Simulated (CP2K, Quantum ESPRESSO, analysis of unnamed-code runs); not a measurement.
# Levels of V_O (site 1) in SiO2 (P3_221), rung by rung (CP2K)

We place the charge-transition levels of V_O (site 1) in SiO2 (P3_221) with atom-centred orbitals, then repeat the energies at other levels of method to see what holds. Model: a cell of 72 host atoms with 1 O taken out.

Program: CP2K 2026.2. Level of theory: CP2K Gaussian and plane waves DFT, PBEsol, SR-DZVP basis, GTH potentials; charged supercells in a uniform background, point-charge correction with alignment at far sites; energies and band edges count from a defect-free reference that was run again at each level. Results are calculated unless marked as measured.

## Step 1: The structure

The cell holds 71 atoms: 24 Si and 47 O. Cell: a = 9.833 Å, b = 8.516 Å, c = 10.863 Å, α = 90.0°, β = 90.0°, γ = 90.0°. It derives from SiO2 (space group P3_221). Nearest the centre at fractional (0.576, 0.437, 0.447): Si56 at 1.63 Å, Si6 at 1.63 Å, O48 at 2.63 Å, O14 at 2.64 Å, O69 at 2.65 Å, O52 at 2.67 Å, O8 at 2.69 Å, O64 at 2.70 Å.

Known beforehand: the electronic dielectric constant, (2.46, 2.46, 2.49), and the static one, (4.57, 4.57, 4.79), from a response run on this crystal (DFPT, PBEsol, Quantum ESPRESSO) at that run's own cell.

The cell's shortest repeat is 8.5 Å.

The lattice is that of the generated start and is not relaxed at this level, so the cell is under some stress. The defect cells started from host positions that belonged to a slightly different cell and were relaxed from there (far atoms can keep part of that offset, which is not corrected); the defect-free reference was therefore run again, with its atoms relaxed in this cell from the symmetric sites after random displacements of about 0.02 Å, and all energies, band edges, site potentials and the largest displacements by state count from it. The distances above are those of the first positions.

## Step 2: Band edges

Levels are counted from the valence top, which comes from the defect-free supercell, zone centre alone; the energy of the host comes from the defect-free supercell at the defects' own k-points, so that the host's part of the sampling error cancels.

The reference run again (same program, basis, grids and k-point as the defect cells; input and log not shown here) gives a total energy of -23541.472 eV, 0.892 eV below the mismatched cell, a highest filled level at 1.468 eV and a lowest empty one at 8.101 eV on its own zero.

The gap at this level is 6.63 eV. The plane-wave run of the sampling test gives 5.89 eV with the same functional, on its own k-points and positions; whether basis, potentials, k-points or positions make the difference was not traced.

Test of the sampling: at the zone centre alone the host's energy lies under 1 meV an atom above its value on a dense mesh of the primitive cell, both taken in plane waves, close enough for the relaxations.

## Step 3: Relaxing each charge state

Each state starts from the atoms near the defect displaced at random, so that no symmetry of the ideal site is imposed. An odd electron count needs spin polarisation, and the total moment is held fixed to keep the state apart from its neighbours in spin. Basis functions without a nucleus stand at the vacant site, for electrons that may collect there. Charge +1 is shown in full.

File defect.inp:

```
&GLOBAL
  PROJECT defect
  RUN_TYPE GEO_OPT
  PRINT_LEVEL LOW
&END GLOBAL
&FORCE_EVAL
  METHOD QS
  &DFT
    BASIS_SET_FILE_NAME BASIS_MOLOPT
    POTENTIAL_FILE_NAME GTH_POTENTIALS
    UKS T
    MULTIPLICITY 2
    CHARGE 1
    &MGRID
      CUTOFF 500
      REL_CUTOFF 45
      NGRIDS 5
    &END MGRID
    &QS
      METHOD GPW
      EPS_DEFAULT 1.0E-10
      EXTRAPOLATION USE_PREV_P
    &END QS
    &SCF
      SCF_GUESS ATOMIC
      EPS_SCF 1.0E-5
      MAX_SCF 150
      ADDED_MOS 16 16
      CHOLESKY OFF
      EPS_EIGVAL 1.0E-7
      &DIAGONALIZATION ON
        ALGORITHM STANDARD
      &END DIAGONALIZATION
      &MIXING ON
        METHOD BROYDEN_MIXING
        ALPHA 0.2
        BETA 1.5
        NBUFFER 8
      &END MIXING
      &SMEAR ON
        METHOD FERMI_DIRAC
        ELECTRONIC_TEMPERATURE [K] 116.045
        FIXED_MAGNETIC_MOMENT 1
      &END SMEAR
    &END SCF
    &XC
      &XC_FUNCTIONAL
        &GGA_X_PBE_SOL
        &END GGA_X_PBE_SOL
        &GGA_C_PBE_SOL
        &END GGA_C_PBE_SOL
      &END XC_FUNCTIONAL
    &END XC
    &PRINT
      &KPOINTS ON
      &END KPOINTS
      &MULLIKEN ON
        &EACH
          QS_SCF 0
          GEO_OPT 0
          CELL_OPT 0
          MD 0
        &END EACH
        ADD_LAST NUMERIC
      &END MULLIKEN
      &MO ON
        ENERGIES T
        OCCUPATION_NUMBERS T
        &EACH
          QS_SCF 0
          GEO_OPT 0
          CELL_OPT 0
          MD 0
        &END EACH
        ADD_LAST NUMERIC
      &END MO
      &E_DENSITY_CUBE ON
        STRIDE 2 2 2
        &EACH
          QS_SCF 0
          GEO_OPT 0
          CELL_OPT 0
          MD 0
        &END EACH
        ADD_LAST NUMERIC
      &END E_DENSITY_CUBE
      &V_HARTREE_CUBE ON
        STRIDE 2 2 2
        &EACH
          QS_SCF 0
          GEO_OPT 0
          CELL_OPT 0
          MD 0
        &END EACH
        ADD_LAST NUMERIC
      &END V_HARTREE_CUBE
    &END PRINT
  &END DFT
  &SUBSYS
    &CELL
      A 9.8331156000 0.0000000000 0.0000000000
      B 0.0000000000 8.5157280000 0.0000000000
      C 0.0000000000 0.0000000000 10.8632506000
      PERIODIC XYZ
    &END CELL
    &COORD
      Si  1.3466070139 6.2072300000 1.8291719500
      Si  3.7543413653 2.0000426065 1.8056562345
      Si  1.3460820139 2.3065120000 0.0324669500
      Si  3.7857540139 6.5318650000 0.0328599500
      Si  2.2881900139 0.0357620000 3.6279789500
      Si  4.7153726787 4.2954061501 3.5987881771
      O   1.3270960139 7.3003000000 3.0463759500
      O   3.8193823091 3.0466231656 3.0437005340
      O   0.8124560139 3.7252560000 4.8546829500
      O   3.2136930139 7.9417910000 4.8614619500
      O   0.4123300139 1.7497390000 1.2507619500
      O   2.8515640139 5.9733050000 1.2516069500
      O   1.3340340139 1.2297220000 4.1971379500
      O   3.8288642002 5.4535848570 4.1905919706
      O   0.4071710139 6.7453290000 0.6051889500
      O   2.8524510139 2.5227270000 0.6093149500
      O   0.8174980139 4.7778370000 2.4065509500
      O   3.2578750139 0.5546580000 2.4155379500
      Si  1.3424180139 6.2087750000 7.2330539500
      Si  3.7635305100 1.9979932920 7.2721135403
      Si  1.3492040139 2.3005210000 5.4312009500
      Si  3.7811967049 6.5746244429 5.4530987619
      Si  2.2776000139 0.0381500000 9.0315239500
      Si  4.6916789845 4.2748982459 8.9988889138
      O   1.3238090139 7.2963510000 8.4538539500
      O   3.7770855809 3.1116731916 8.4191014369
      O   0.8054910139 3.7272910000 10.2463759500
      O   3.2128470139 7.9462470000 10.2592939500
      O   0.4137900139 1.7498020000 6.6523049500
      O   2.8482303544 5.9324784700 6.6212732959
      O   1.3285810139 1.2356940000 9.5983509500
      O   3.7819620139 5.4608860000 9.5982019500
      O   0.4224500139 6.7782810000 6.0089249500
      O   2.8656233596 2.5501814295 6.0487528145
      O   0.7697110139 4.7905690000 7.8001359500
      O   3.2252010139 0.5613870000 7.8069209500
      Si  6.2033465585 6.2369424124 1.8620979555
      Si  8.6679230139 1.9866720000 1.8356109500
      Si  6.2316810139 2.3089180000 0.0326499500
      Si  8.6584390139 6.5163180000 0.0295789500
      Si  7.1295375716 0.0497800919 3.6455259223
      Si  9.6044809477 4.3039408706 3.6235943712
      O   6.1893282842 7.3281849658 3.0550269652
      O   8.6412519964 3.1185558978 3.0538019881
      O   8.1140220139 7.9494350000 4.8554199500
      O   5.3204335645 1.7210357880 1.2874298672
      O   7.7351120139 5.9682440000 1.2595539500
      O   6.2758439807 1.2237295217 4.1792515048
      O   8.7101423477 5.4201658747 4.1915344752
      O   5.2962500139 6.7506120000 0.6055909500
      O   7.7401820139 2.5343620000 0.6072399500
      O   5.6874364872 4.7528874461 2.4398256647
      O   8.1211260139 0.5610450000 2.4054229500
      Si  6.2616559961 6.1716343696 7.1985983468
      Si  8.6943000201 1.9454157054 7.2526289953
      Si  6.1890340850 2.3009093753 5.4627873787
      Si  8.6623668904 6.4880403740 5.4409999262
      Si  7.1764650139 0.0344380000 9.0300989500
      Si  9.5976660139 4.2495980000 9.0316919500
      O   6.2262390139 7.2926510000 8.4478109500
      O   8.6362940139 3.0677310000 8.4529039500
      O   5.6644570139 3.7238200000 10.2568529500
      O   8.1167780139 7.9407910000 10.2527129500
      O   5.2639673195 1.7483157062 6.6167416494
      O   7.7599914735 5.9700981720 6.6051496205
      O   6.2349800139 1.2363380000 9.5996379500
      O   8.6290080139 5.4235750000 9.6125469500
      O   5.2776450209 6.7562165308 5.9602044118
      O   7.7879692963 2.5158854352 6.0007965742
      O   5.6294970901 4.7602456087 7.7968483726
      O   8.1208840139 0.5559920000 7.8039389500
      Og 5.6637860139 3.7230500000 4.8580619500
    &END COORD
    &KIND Og
      ELEMENT O
      BASIS_SET DZVP-MOLOPT-SR-GTH-q6
      GHOST T
    &END KIND
    &KIND Si
      BASIS_SET DZVP-MOLOPT-SR-GTH-q4
      POTENTIAL GTH-PBE-q4
    &END KIND
    &KIND O
      BASIS_SET DZVP-MOLOPT-SR-GTH-q6
      POTENTIAL GTH-PBE-q6
    &END KIND
    &PRINT
      &ATOMIC_COORDINATES ON
      &END ATOMIC_COORDINATES
      &CELL ON
      &END CELL
    &END PRINT
  &END SUBSYS
  &PRINT
    &FORCES ON
    &END FORCES
  &END PRINT
&END FORCE_EVAL
&MOTION
  &GEO_OPT
    OPTIMIZER BFGS
    MAX_ITER 80
    MAX_FORCE [eV*angstrom^-1] 0.04
    RMS_FORCE [eV*angstrom^-1] 0.04
    MAX_DR 5.0E-2
    RMS_DR 3.0E-2
  &END GEO_OPT
  &CONSTRAINT
    &FIXED_ATOMS
      LIST 72
    &END FIXED_ATOMS
  &END CONSTRAINT
  &PRINT
    &TRAJECTORY ON
    &END TRAJECTORY
    &CELL ON
    &END CELL
    &FORCES ON
    &END FORCES
    &RESTART OFF
    &END RESTART
    &RESTART_HISTORY OFF
    &END RESTART_HISTORY
  &END PRINT
&END MOTION
```

Launch:

```
$ OMP_NUM_THREADS=1 cp2k.psmp -i defect.inp -o defect.out
```

Numbers of over 12 decimals in the logs are rounded to 6 here.

What it wrote:

```text
CP2K| version string:                                       CP2K version 2026.2
 CP2K| Input file name                                                defect.inp

[...]
GLOBAL| Basis set file name                                        BASIS_MOLOPT
 GLOBAL| Potential file name                                      GTH_POTENTIALS
[...]
GLOBAL| Project name                                                     defect
 GLOBAL| Run type                                                        GEO_OPT
[...]
GLOBAL| Total number of message passing processes                             1
 GLOBAL| Number of threads for this process                                    1
[...]
CELL| Volume [angstrom^3]:                                           909.646650
 CELL| Vector a [angstrom]:       9.833     0.000     0.000   |a| =     9.833116
 CELL| Vector b [angstrom]:       0.000     8.516     0.000   |b| =     8.515728
 CELL| Vector c [angstrom]:       0.000     0.000    10.863   |c| =    10.863251
 CELL| Angle (b,c), alpha [degree]:                                    90.000000
 CELL| Angle (a,c), beta  [degree]:                                    90.000000
 CELL| Angle (a,b), gamma [degree]:                                    90.000000
 CELL| Numerically orthorhombic:                                             YES
 CELL| Periodicity                                                           XYZ

[...]
TOTAL NUMBERS AND MAXIMUM NUMBERS

  Total number of            - Atomic kinds:                                   3
                             - Atoms:                                         72
                             - Shell sets:                                    72
                             - Shells:                                       360
                             - Primitive Cartesian functions:                336
                             - Cartesian basis functions:                   1008
                             - Spherical basis functions:                    936

  Maximum angular momentum of- Orbital basis functions:                        2
                             - Local part of the GTH pseudopotential:          2
                             - Non-local part of the GTH pseudopotential:      2

 MODULE QUICKSTEP: ATOMIC COORDINATES IN ANGSTROM

   Atom Kind Element         X             Y             Z       Z(eff)     Mass
[... as in the input ...]

 SCF PARAMETERS         Density guess:                                    ATOMIC
                        --------------------------------------------------------
                        max_scf:                                             150
                        max_scf_history:                                       0
                        max_diis:                                              4
                        --------------------------------------------------------
                        eps_scf:                                        1.00E-05
                        eps_scf_history:                                0.00E+00
                        eps_diis:                                       1.00E-01
                        eps_eigval:                                     1.00E-07
                        --------------------------------------------------------
                        level_shift [a.u.]:                             0.000000
                        added MOs                                        16   16
                        --------------------------------------------------------
                        Mixing method:                            BROYDEN_MIXING
                                                charge density mixing in g-space
                        --------------------------------------------------------
                        Smear method:                                FERMI_DIRAC
                        Electronic temperature [K]:                        116.0
                        Electronic temperature [a.u.]:                  3.67E-04
                        Accuracy threshold:                             1.00E-10
                        Fixed magnetic moment set to:                        1.0
                        --------------------------------------------------------
                        No outer SCF

 BFGS| Use rational function optimization for step estimation:                NO
 BFGS| Use model Hessian for initial guess:                                  YES
 BFGS| Restart Hessian:                                                       NO
 BFGS| Trust radius:                                                       0.472

[...]
***                     STARTING GEOMETRY OPTIMIZATION                      ***
 ***                                   BFGS                                  ***
[...]
Extrapolation method: initial_guess

 Spin 1

 Number of electrons:                                                        189
 Number of occupied orbitals:                                                189
 Number of molecular orbitals:                                               205

 Spin 2

 Number of electrons:                                                        188
 Number of occupied orbitals:                                                188
[...]
***                    GEOMETRY OPTIMIZATION COMPLETED                      ***
[...]
write_final_structure: Optimization converged, writing XYZ file gladly:
  defect-FINAL-1_19.xyz

 write_final_structure: Optimization converged, writing CIF file gladly:
  defect-FINAL-1_19.cif

 write_final_structure: Done!

                    Reevaluating energy at the minimum

 Extrapolation method: previous_p

 Spin 1

 Number of electrons:                                                        189
 Number of occupied orbitals:                                                189
 Number of molecular orbitals:                                               205

 Spin 2

 Number of electrons:                                                        188
 Number of occupied orbitals:                                                188
 Number of molecular orbitals:                                               204

 Number of orbital functions:                                                936
 Number of independent orbital functions:                                    936

 SCF WAVEFUNCTION OPTIMIZATION

  Step     Update method    Convergence         Total energy    Change
  ------------------------------------------------------------------------------
     1 Broy./Diag. 0.20E+00     0.00002530      -849.1168986963 -8.49E+02
     2 Broy./Diag. 0.20E+00     0.00000505      -849.1170671312 -1.68E-04

  *** SCF run converged in     2 steps ***

  Electronic density on regular grids:       -376.9999999985        0.0000000015
  Core density on regular grids:              377.9999999761       -0.0000000239
  Total charge density on r-space grids:        0.9999999775
  Total charge density g-space grids:           0.9999999775

  Overlap energy of the core charge distribution:               6.66016e-07
  Self energy of the core charge distribution:              -2197.923551
  Core Hamiltonian energy:                                    617.337532
  Hartree energy:                                             926.329235
  Exchange-correlation energy:                               -194.860285
  Electronic entropic energy:                                  -0.000000
  Fermi energy:                                                 0.166784

  Total energy:                                              -849.117067
  Total energy (extrapolated to T->0):                       -849.117067

 MO| ALPHA EIGENVALUES AND OCCUPATION NUMBERS
 MO|
 MO|  Index      Eigenvalue [a.u.]        Eigenvalue [eV]             Occupation
 [... lower levels ...]
 MO|    180               0.041613               1.132355               1.000000
 MO|    181               0.042080               1.145057               1.000000
 MO|    182               0.043486               1.183303               1.000000
 MO|    183               0.043850               1.193221               1.000000
 MO|    184               0.046828               1.274258               1.000000
 MO|    185               0.049631               1.350539               1.000000
 MO|    186               0.050871               1.384269               1.000000
 MO|    187               0.052752               1.435454               1.000000
 MO|    188               0.053229               1.448437               1.000000
 MO|    189               0.076819               2.090344               1.000000
[...]
MO| Sum:                                                             189.000000
 MO| E(Fermi):            0.219251 a.u.          5.966122 eV
 MO| Band gap:            0.154150 a.u.          4.194625 eV

 MO| BETA EIGENVALUES AND OCCUPATION NUMBERS
 MO|
 MO|  Index      Eigenvalue [a.u.]        Eigenvalue [eV]             Occupation
 [... lower levels ...]
[...]
MO|    200               0.363866               9.901303               0.000000
 MO|    201               0.366138               9.963119               0.000000
 MO|    202               0.372157              10.126900               0.000000
 MO|    203               0.377642              10.276152               0.000000
 MO|    204               0.380945              10.366031               0.000000
 MO| Sum:                                                             188.000000
 MO| E(Fermi):            0.114316 a.u.          3.110702 eV
 MO| Band gap:            0.072737 a.u.          1.979287 eV

  Integrated spin density:                                          1.0000000000
  Integrated absolute spin density:                                 1.0393354611

 The sum of alpha and beta density is written in Cube    file format to the file:

 defect-ELECTRON_DENSITY-1_19.cube

 The spin density is written in Cube    file format to the file:

 defect-SPIN_DENSITY-1_19.cube

 !-----------------------------------------------------------------------------!
                     Mulliken Population Analysis

 #  Atom  Element  Kind  Atomic population (alpha,beta) Net charge  Spin moment
       1     Si       1         1.552689     1.552565     0.894746     0.000124
       2     Si       1         1.551037     1.544269     0.904694     0.006768
       3     Si       1         1.547123     1.546651     0.906227     0.000472
       4     Si       1         1.549622     1.549402     0.900975     0.000220
       5     Si       1         1.554765     1.554719     0.890515     0.000046
       6     Si       1         1.688977     1.424783     0.886240     0.264194
       7     O        2         3.219528     3.219453    -0.438981     0.000075
       8     O        2         3.228546     3.182396    -0.410942     0.046151
       9     O        2         3.216596     3.216501    -0.433097     0.000095
      10     O        2         3.216460     3.213740    -0.430200     0.002719
[...]
68     O        2         3.216724     3.216571    -0.433295     0.000152
      69     O        2         3.219201     3.205958    -0.425160     0.013243
      70     O        2         3.226381     3.225221    -0.451602     0.001160
      71     O        2         3.218889     3.217325    -0.436215     0.001564
      72     O        3         0.150646     0.008283    -0.158930     0.142363
 # Total charge and spin      189.000000   188.000000     1.000000     1.000000

 !-----------------------------------------------------------------------------!

 ENERGY| Total FORCE_EVAL ( QS ) energy [hartree]           -849.117067
```

Elapsed: 66 min, on 1 thread of Arm Neoverse V1, shared host; peak memory 2.8 GiB.

The trajectory file begins after the first move, so step 0 below is not the start; the moves count from the displaced start. The last entry is the final structure solved once more.

(Continued in part 2 of 2.)

[Logs are printed without paths, hosts, clocks, repeated set-up lines and the standing remarks that a program may print on its own settings, such as how far it seeks lower states.]

[Hosts, paths, dates, database ids (printed as entryN), source tags and the programs' standing remarks are cut or masked in the printed files.]

[For some hosts the program warned that the k-mesh of the response run may be too coarse for force constants and the static dielectric constant; such warnings are not shown here.]

[Charge tables in the logs are Mulliken or Hirshfeld populations, whose sizes and signs can differ; where basis functions stand at a vacancy, SIESTA counts their charge against the missing atom's valence.]

[In relaxation paths of CP2K, step 0 can be the structure after the first move, since the trajectory file begins there, and the last row can be the final structure solved once more.]

[This study's Quantum ESPRESSO runs used version 7.5.]
